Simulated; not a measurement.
# Ru (P6_3/mmc, 2 atoms in the cell): mode 4 E2g against volume, fitted and tested on a withheld row

System: Ru (P6_3/mmc, 2 atoms in the cell), 2 Ru in the cell. From the study “Phonons of Ru (P6_3/mmc, 2 atoms in the cell) against volume”.

Method: DFT LDA, scalar-relativistic, plane waves, PAW; PAW set soft_1. Settings shared by all rows: cutoff 420 eV. These are harmonic frequencies at zero temperature: anharmonic shifts, linewidths and thermal expansion are left out. The PAW files were made for PBE; the program adapts parts of them to the functional of the run, but their partial waves stay those of PBE, an approximation that was not tested in this session. Only the zone centre was solved, so an instability at another wavevector cannot show here.

Each mode is tracked from rest by its pattern, and modes that stay within 0.3 cm⁻¹ of each other stand once; shape and atoms are relaxed in each cell where symmetry leaves them free; all runs use 18×18×12 k points and Methfessel-Paxton smearing of 0.2 eV.

The table, with one value held back:

```
volume (Å³/atom)  mode 4 E2g (cm⁻¹)
          11.778             244.96
           12.04             237.80
          12.302             230.91
          12.563                  ?
          12.825             217.81
          12.956             214.67
          13.087             211.57
          13.349             205.52
           13.61             199.65
          13.872             193.98
```

**Question.** Fit the rows given and predict the mode 4 E2g at volume = 12.563 Å³/atom.

**Law.** A mode obeys ln ω = const − γ ln V where its Grüneisen parameter γ is constant; over this range γ drifts, so a cubic in u = ln(V/12.956) is fitted. In symbols, ln ω = c0 + c1 u + c2 u² + c3 u³, with mode 4 E2g in cm⁻¹.

**Fit.** Least squares on 9 rows gives c0 = 5.3691, c1 = -1.4383, c2 = -0.61626 and c3 = -0.5817.

```
volume (Å³/atom)    ln ω  computed      fit  computed − fit
          11.778  5.5011    244.96  244.964          -0.004
           12.04  5.4714    237.80  237.812          -0.012
          12.302  5.4420    230.91  230.910           0.000
          12.825  5.3836    217.81  217.817          -0.007
          12.956  5.3691    214.67  214.670           0.000
          13.087  5.3546    211.57  211.572          -0.002
          13.349  5.3255    205.52  205.522          -0.002
           13.61  5.2966    199.65  199.678          -0.028
          13.872  5.2678    193.98  193.986          -0.006
```

At u = 0 the slope gives γ = −c1 = 1.44, and γ changes by −2 c2 = 1.23 per unit of ln V.

**Prediction.** At volume = 12.563 Å³/atom, the fit gives ln ω = 5.4128, so the law predicts 224.267 cm⁻¹. The computed value is 224.26 cm⁻¹, within one unit of its last digit of the prediction. The row lies between fitted rows, so this is an interpolation.

Measured cost of this study's runs, whether or not they are used above (LDA, Ru, 2 atoms, cutoff 420 eV), all on 4 threads of AMD EPYC 9B45 (Zen 5), shared host:

| run | k-mesh | runs | wall time |
| --- | --- | --- | --- |
| cell relaxation | 9×9×6 | 1 | 0.9 s |
| cell relaxation | 18×18×10 | 1 | 2.3 s |
| cell relaxation | 18×18×12 | 10 | 2.2 to 3.4 s each |
| DFPT phonons | 18×18×12 | 10 | 8.8 to 9.8 s each |

[Logs are printed without paths, hosts, clocks, repeated set-up lines and the standing remarks that a program may print on its own settings, such as how far it seeks lower states.]

[Hosts, paths, dates, database ids (printed as entryN), source tags and the programs' standing remarks are cut or masked in the printed files.]
